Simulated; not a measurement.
# A T-TaSe2 monolayer in a cell of 2 units: does it distort?, part 2 of 3

Aim: test whether a periodic distortion survives relaxation in a T-TaSe2 monolayer in a cell of 2 units, and see what it does to the bands. Spin–orbit coupling is left out of the bands unless a step names it.

DFT, LDA, plane-wave PAW, default files, scalar-relativistic.

So far, work function, upper face (eV): step 2 (the plain sheet) 4.90; step 3 (relaxation) 4.89.

## (4) Unfolding onto the small cell

The supercell folds the bands of 2 small cells together. Projecting each state on the small cell's wave vectors undoes that and gives the initial-state part of what angle-resolved photoemission maps, without matrix elements.

Input file input.yaml:

```yaml
crystal:
  lattice:
    - [5.1555, 2.976529313, 0.0]
    - [-1.7185, 2.976529313, 0.0]
    - [0.0, 0.0, 18.2016666666]
  atoms:
    - { symbol: Se, position: [0.6774629279, 0.0137195635, 0.5891522102] }
    - { symbol: Se, position: [0.1774740675, 0.5137442944, 0.5891608594] }
    - { symbol: Ta, position: [0.3436519319, 1.0137072341, 0.4995081538] }
    - { symbol: Ta, position: [0.8436747485, 0.5137074522, 0.4995092524] }
    - { symbol: Se, position: [0.5098743045, 0.5137456044, 0.409866795] }
    - { symbol: Se, position: [0.0098673897, 0.0137207013, 0.4098550692] }
kpoints:
  mp_grid: { grid: [8, 14, 1] }
scf:
  occupations: { method: fermi_dirac, width: 0.02 }
  n_extra_bands: 9
hamiltonian:
  xc: lda
  pseudopotentials: { kind: paw }
output:
  forces: true
  write_potential: true
  volumetric_format: []
  efg: { contact_densities: true }
  dos:
    projected: true
    de: 0.05
    e_range: [-30, 12]
    method: { smearing: { sigma: 0.15, scheme: gaussian } }
  eigenstates:
    kpoints:
      - [0.0, 0.33333333, 0.0]
      - [-0.05, 0.31666667, 0.0]
      - [-0.1, 0.3, 0.0]
      - [-0.15, 0.28333333, 0.0]
      - [-0.2, 0.26666667, 0.0]
      - [-0.25, 0.25, 0.0]
      # [... 39 more points ...]
      - [0.0, 0.26666667, 0.0]
      - [0.0, 0.3, 0.0]
    e_range: [-4.0, 2.5]
    unfold: { supercell_matrix: [[2, 1, 0], [0, 1, 0], [0, 0, 1]] }
```

Started as:

```sh
> dft run input.yaml --threads 4 --pin off --max-ram 12288MiB --backend cpu --events-out ev --progress --plain --runs-dir out
```

Elapsed: 61 s, on 4 threads of Arm Neoverse V1, shared host; peak memory 1.4 GiB.

Numbers from this step:

```yaml
free_energy: -40902.7906 eV
energy_at_zero_smearing: -40902.7874 eV
smearing_term_ts: 0.006380 eV
fermi_energy: 0.8824 eV
dos_at_the_fermi_level: 3.849 states/eV/cell
work_function_upper_face: 4.909 eV
work_function_lower_face: 4.909 eV
```

A(k,E), total over k along the path and E. Zero: Fermi level.

Ten even steps from '_' (0.0 eV⁻¹) to '@' (7.5 eV⁻¹), each cell a mean:
```
__::________::..______________________::++--..__..::--++..__
....__________::__________________..--++..____________::++..
**..____________::______________::==--__________________::##
==++::__________..::__________::==::____________________..--
__::++==--....::--==--______::==..______________________::__
______::--::::..__..==::__::==..______________________....__
________..--..________++--++..________________________::____
____________::--------==@@==::..____________________::______
________________......::**--::--::________________....______
______________________--::--..__..::______________::________
____________________::--__::::____..--__________..__________
____________________::______::::______--::..__....__________
__________________::::______....::______..::----____________
______________..--....______......----::--------____________
____________::::__..__________::::::......______..__________
__________::..__::++::______..--..::--__________..__________
________::..__..--....::__::::..______::________..__________
______::..__..::::____..--..____::____..::::::::--==..______
____::..____==--..______________....______........::--::____
..--..____==::__..------==------==------::..________....--..
%%++::..==--____::__..==--==..____::____::------::..::..==%%
::--==**--____::____::..____::____..____________..::--**==::
```
Columns: k along the path (Å⁻¹) from 0 to 2.88; rows upwards: E (eV) from -3.7 to 2.2.

Peaks of A(k,E) at the labelled points: for each region the eleven nearest the zero at most, each over 6 % of that point's highest, and the highest may be left out; weight and spread sum the levels within three half widths or 0.3 eV, so near peaks share levels. Peaks of the spectral function:

```
point  weight on  E (eV)  A (1/eV)  weight near the peak  rms spread of levels (eV)
    K      total   -3.34      11.7                     3                      0.006
    K      total    1.52     9.342                     3                      0.053
    Γ      total   -3.16     8.001                     2                      0.004
    Γ      total   -2.48     4.082                     1                          0
    Γ      total    0.06     11.41                     5                      0.072
    Γ      total    0.16     12.78                     5                      0.072
    M      total   -3.34     3.988                     1                          0
    M      total   -2.58     4.039                     1                          0
    M      total   -1.42     4.266                     2                      0.147
    M      total   -1.14      4.24                     2                      0.147
```

The DOS has structure finer than the step of the table below, so its rows give means over 1 eV, whole bins alone (the curve runs from -16.7 to 3.52 eV). Peaks (eV: height): total -13.3: 9.13, -4.9: 9.33, -4.0: 7.32, -3.5: 8.35; Se 4p -4.9: 6.99, -4.0: 4.58, -3.5: 5.41, -2.6: 5.26; Ta 5d 0.1: 2.79, 1.1: 2.82, 2.6: 4.07, 3.3: 2.65; Se 4s -13.3: 7.47; Ta 6s -14.6: 0.353, -5.6: 0.409, -4.0: 0.111, 2.6: 0.312.

* holds the states left over by the projection beside any projected weight of its own. DOS against E, zero at the Fermi level; means over each step; values in states/eV/cell:

| E (eV) | total | Se 4p | Ta 5d | Se 4s | Ta 6s | Ta 6p* |
| --- | --- | --- | --- | --- | --- | --- |
| -16 | 0 | 0 | 0 | 0 | 0 | 0 |
| -15 | 0.331 | 0.00689 | 3.0e-4 | 0.213 | 0.110 | 6.4e-4 |
| -14 | 2.07 | 0.0602 | 0.0842 | 1.60 | 0.311 | 0.0144 |
| -13 | 5.59 | 0.0862 | 0.589 | 4.75 | 0.117 | 0.0387 |
| -12 | 0.00312 | 3.9e-5 | 1.0e-4 | 0.00293 | 9.2e-6 | 3.2e-5 |
| -11 | 0 | 0 | 0 | 0 | 0 | 0 |
| -10 | 0 | 0 | 0 | 0 | 0 | 0 |
| -9 | 0 | 0 | 0 | 0 | 0 | 0 |
| -8 | 0 | 0 | 0 | 0 | 0 | 0 |
| -7 | 0.117 | 0.0684 | 0.0290 | 0.00120 | 0.0171 | 0.00113 |
| -6 | 2.40 | 1.41 | 0.555 | 0.103 | 0.302 | 0.0268 |
| -5 | 4.87 | 3.36 | 1.04 | 0.158 | 0.215 | 0.0974 |
| -4 | 5.25 | 3.38 | 1.56 | 0.157 | 0.0678 | 0.0875 |
| -3 | 6.26 | 4.16 | 1.81 | 0.137 | 0.0428 | 0.109 |
| -2 | 4.03 | 3.22 | 0.623 | 0.0740 | 0.0239 | 0.0841 |
| -1 | 1.81 | 0.938 | 0.804 | 0.0195 | 0.0106 | 0.0350 |
| 0 | 2.67 | 0.816 | 1.76 | 0.0169 | 0.0120 | 0.0615 |
| 1 | 3.34 | 1.21 | 2.00 | 0.0104 | 0.0343 | 0.0868 |
| 2 | 3.93 | 0.677 | 3.05 | 0.00964 | 0.102 | 0.0917 |
| 3 | 3.53 | 0.805 | 2.24 | 0.0960 | 0.103 | 0.280 |

This run's widths, added to any smearing of the DOS itself: Gaussian 0.45 eV, Lorentzian 0.1 eV plus 0.03 an eV of depth. Table of intensity by binding energy, zero at the Fermi level; values in % of the maximum within 13 eV:

| binding energy (eV) | 21.2 eV | 60 eV | 1486.7 eV | 9251.7 eV |
| --- | --- | --- | --- | --- |
| -1.0 | 1.08 | 1.17 | 1.10 | 0.600 |
| -0.5 | 2.99 | 3.53 | 2.82 | 1.47 |
| 0.0 | 29.6 | 37.3 | 26.3 | 13.3 |
| 0.5 | 41.6 | 50.8 | 37.6 | 19.0 |
| 1.0 | 31.1 | 34.8 | 29.3 | 14.7 |
| 1.5 | 37.2 | 30.9 | 38.5 | 18.5 |
| 2.0 | 54.1 | 41.9 | 57.8 | 28.2 |
| 2.5 | 65.4 | 51.9 | 70.0 | 34.6 |
| 3.0 | 89.1 | 86.9 | 89.2 | 44.6 |
| 3.5 | 97.5 | 96.2 | 98.4 | 50.1 |
| 4.0 | 79.7 | 77.7 | 81.2 | 41.8 |
| 4.5 | 62.5 | 57.1 | 64.2 | 32.4 |
| 5.0 | 66.3 | 58.4 | 70.6 | 37.2 |
| 5.5 | 40.0 | 37.7 | 44.4 | 26.1 |
| 6.0 | 29.4 | 28.2 | 32.3 | 19.0 |
| 6.5 | 13.9 | 13.4 | 15.0 | 8.75 |
| 7.0 | 3.62 | 3.59 | 4.13 | 2.52 |
| 7.5 | 1.58 | 1.68 | 2.01 | 1.36 |
| 8.0 | 1.00 | 1.18 | 1.47 | 1.11 |
| 8.5 | 0.721 | 0.969 | 1.27 | 1.06 |
| 9.0 | 0.551 | 0.883 | 1.21 | 1.12 |
| 9.5 | 0.438 | 0.883 | 1.27 | 1.29 |
| 10.0 | 0.358 | 0.967 | 1.46 | 1.59 |
| 10.5 | 0.299 | 1.17 | 1.84 | 2.13 |
| 11.0 | 0.254 | 1.59 | 2.58 | 3.11 |
| 11.5 | - | 2.51 | 4.19 | 5.20 |
| 12.0 | - | 5.20 | 8.86 | 11.2 |
| 12.5 | - | 17.6 | 30.4 | 38.9 |
| 13.0 | - | 49.6 | 83.0 | 105 |
| 13.5 | - | 48.0 | 80.6 | 102 |
| 14.0 | - | 19.8 | 36.4 | 47.8 |
| 14.5 | - | 9.20 | 18.2 | 24.7 |
| 15.0 | - | 4.13 | 8.09 | 10.9 |
| 15.5 | - | 1.90 | 3.49 | 4.57 |
| 16.0 | - | 1.15 | 2.04 | 2.61 |
| 16.5 | - | 0.796 | 1.38 | 1.75 |

Maxima picked by a test of local sharpness, so broad peaks and shoulders can be missing; peaks within 0.45 eV of a curve's cut are left out. Valence peaks, by row:

```csv
photon energy (eV),binding energy (eV),height (% of the maximum within 13 eV),main shell,its share (%)
21.2,4.85,71.75,Se 4p,56.23
21.2,3.35,100,Ta 5d,56.24
21.2,0.35,43.17,Ta 5d,80.06
60,13.25,56.81,Se 4s,63.29
60,4.85,62.47,Ta 5d,72.12
60,3.3,100,Ta 5d,81.4
60,0.3,53.58,Ta 5d,93.39
1487,13.25,93.88,Se 4s,85.8
1487,4.85,75.56,Se 4p,61.63
1487,3.4,100,Se 4p,50.77
1487,0.35,38.7,Ta 5d,72.94
9252,13.25,118.7,Se 4s,93.24
9252,4.85,38.71,Se 4p,52.24
9252,3.4,50.7,Ta 5d,45.7
9252,0.35,19.59,Ta 5d,73.49
```

From the Fermi level. The planar mean, electrostatic potential by z:

z (Å), planar mean, electrostatic potential (eV) and a bar from the least value:
```
        0        4.9 ##############################
        1        4.9 ##############################
        2        4.9 ##############################
        3        4.9 ##############################
        4        4.9 ##############################
        5        4.9 ##############################
        6        4.3 #############################
        7       -3.1 ##################
        8       -5.7 ##############
        9      -15.2 
       10       -6.2 #############
       11       -3.8 #################
       12        3.8 ############################
       13        4.9 ##############################
       14        4.9 ##############################
       15        4.9 ##############################
       16        4.9 ##############################
       17        4.9 ##############################
       18        4.9 ##############################
```

Shapes are the site's partial DOS without matrix elements, which overweights lines from ligand s bands. The intensity by emission energy less the core level's binding energy, zero at the Fermi level; read off at these points; values in % of the unpolarised maximum:

```csv
emission energy less the core level's binding energy (eV),Se K-beta valence,"Se K-beta valence, E along x","Se K-beta valence, E along y","Se K-beta valence, E along z",Se L3-N1,Ta L-beta5
-16.50,1.83,1.80,1.80,1.87,6.61,9.24
-16.00,2.05,2.02,2.03,2.10,9.50,10.6
-15.50,2.34,2.31,2.31,2.39,14.8,12.1
-15.00,2.70,2.67,2.67,2.76,24.6,13.9
-14.50,3.13,3.11,3.11,3.17,41.3,15.8
-14.00,3.58,3.57,3.57,3.59,66.9,17.6
-13.50,3.95,3.94,3.94,3.96,94.8,19.0
-13.00,4.17,4.15,4.15,4.20,94.0,19.8
-12.50,4.30,4.27,4.27,4.35,61.3,20.1
-12.00,4.48,4.45,4.46,4.52,32.8,20.0
-11.50,4.81,4.80,4.80,4.83,18.4,19.9
-11.00,5.33,5.33,5.33,5.32,11.6,20.2
-10.50,6.05,6.07,6.07,6.00,7.91,20.9
-10.00,7.03,7.07,7.08,6.92,5.78,22.2
-9.50,8.33,8.42,8.43,8.14,4.45,24.2
-9.00,10.1,10.3,10.3,9.78,3.58,27.1
-8.50,12.6,12.8,12.9,12.0,3.00,30.8
-8.00,16.1,16.6,16.6,15.2,2.65,35.7
-7.50,21.3,22.1,22.1,19.8,2.51,41.8
-7.00,29.0,30.1,30.2,26.7,2.69,49.1
-6.50,39.6,41.0,41.1,36.6,3.42,57.6
-6.00,52.5,53.9,54.0,49.6,4.77,66.9
-5.50,66.5,67.5,67.5,64.5,5.92,76.3
-5.00,79.5,79.3,79.4,79.6,5.96,85.1
-4.50,89.3,87.0,87.0,93.9,5.58,92.6
-4.00,96.1,91.6,91.7,105,6.11,97.7
-3.50,99.7,94.7,94.7,110,6.25,99.9
-3.38,100.0,95.0,95.0,110,6.11,100.0
-3.00,98.9,93.9,93.8,109,5.47,99.0
-2.50,93.0,87.7,87.6,104,4.61,95.4
-2.00,82.2,77.6,77.6,91.1,3.53,90.2
-1.50,67.9,65.2,65.1,72.9,2.43,84.0
-1.00,53.3,52.0,51.9,55.4,1.82,77.3
-0.50,40.9,40.0,39.9,41.8,1.46,70.0
0.00,30.7,29.9,29.9,31.5,1.10,61.9
0.50,22.7,22.0,22.0,23.4,0.781,53.4
1.00,17.0,16.4,16.4,17.6,0.605,45.3
```

Sums over each group's atoms; left-over states aren't shared out by site. Site centres, by row:

```csv
group,element,shell,occupied states,centre of occupied part (eV),centre up to the window's top (eV)
layer 1,Se,4s,3.616,-12.49,-12.2
layer 1,Se,4p,8.553,-3.556,-2.705
layer 2,Ta,6s,1.225,-8.978,-7.082
layer 2,Ta,5d,7.913,-3.977,-0.939
layer 3,Se,4s,3.616,-12.49,-12.2
layer 3,Se,4p,8.553,-3.556,-2.705
```

The spectra weight each projected shell by its atomic cross section (Dirac–Hartree–Slater) and angular factor, for unpolarised light with the analyser at 54.7° from the beam. Broadening, on top of any smearing of the DOS itself: a Gaussian of 0.45 eV and a Lorentzian of 0.1 eV plus 0.03 times the binding energy (full widths), Fermi edge at 300 K. Each atom is damped by exp[−depth/(λ cos θ)], θ = 0° from the normal, λ from the universal curve. The files freeze Ta 4f, so the spectra stop above those lines. Curves are cut 10 eV under the photon energy, above any shell that the free atom's threshold puts out of reach, or at the lower edge of the window: 11.2 eV at 21.2 eV, 16.7 eV at 60 eV, 16.7 eV at 1486.7 eV and 16.7 eV at 9251.7 eV. A star in tables and legends marks shells that hold the states left over by the projection (1.0 % of the filled ones), a stand-in for orbitals that the files don't project on. Dipole terms alone, which is rough above 3 keV; no background, satellites or final-state effects.

How the area divides among the shells (%):

| shell | 21.2 eV | 60 eV | 1486.7 eV | 9251.7 eV |
| --- | --- | --- | --- | --- |
| Se 4s | 0.0 | 14.0 | 26.3 | 49.7 |
| Se 4p | 48.2 | 16.3 | 39.9 | 23.9 |
| Ta 6s | 0.0 | 0.3 | 0.9 | 3.0 |
| Ta 5d | 51.6 | 69.2 | 32.7 | 23.0 |

(Part 2 of 3 ends here.)

[Logs are printed without paths, hosts, clocks, repeated set-up lines and the standing remarks that a program may print on its own settings, such as how far it seeks lower states.]

[Hosts, paths, dates, database ids (printed as entryN), source tags and the programs' standing remarks are cut or masked in the printed files.]

[Maps of the electrostatic potential energy from the program leave out the sawtooth potential of an applied field or a dipole correction, so their vacuum need not be flat; work functions include it.]
